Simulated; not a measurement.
# Direct or indirect: MgCl2 sheet (P-3m1)

```
Cl Mg
1.0
     3.67632    0.00673    0.00000
     1.83170    3.18735    0.00000
     0.00000    0.00000   17.74000
Cl Mg
2 1
Direct
  0.00047 0.99879 0.57735
  0.33387 0.33220 0.42265
  0.66717 0.66549 0.50000
```

Method: PBE, independent particles, without spin-orbit coupling, line width 0.15 eV (Gaussian). The band structure gives a fundamental gap of 5.97 eV. The spectrum of vertical transitions near the edge:

| E (eV) | absorbance (%), E ∥ xy |
| --- | --- |
| 5.52 | 0.00 |
| 5.64 | 0.00 |
| 5.76 | 0.06 |
| 5.88 | 0.50 |
| 6.00 | 1.47 |
| 6.12 | 2.14 |
| 6.24 | 2.26 |
| 6.36 | 2.23 |
| 6.48 | 2.20 |
| 6.60 | 2.20 |
| 6.72 | 2.22 |
| 6.84 | 2.24 |
| 6.96 | 2.26 |
| 7.08 | 2.33 |
| 7.20 | 2.48 |

Is the gap direct or indirect, and about where do vertical transitions set in?

Direct: the band path has its least direct gap at the fundamental one, 5.97 eV, and the curves rise from there. Lines are broadened by 0.15 eV, which spreads the edge.

Note: cells built here by substitution need not match a known phase.

Wall times of the underlying runs (PBE, MgCl2, 3 atoms, k-mesh 7×7×1, cutoff 420 eV), all on 4 threads of AMD EPYC 9R14 (Zen 4), shared host:

| run | dense mesh | wall time |
| --- | --- | --- |
| cell relaxation | – | 6.8 s |
| SCF and bands | – | 1.7 s |
| SCF and optical response | 18×18×1 | 34 s |

[Logs are printed without paths, hosts, clocks, repeated set-up lines and the standing remarks that a program may print on its own settings, such as how far it seeks lower states.]
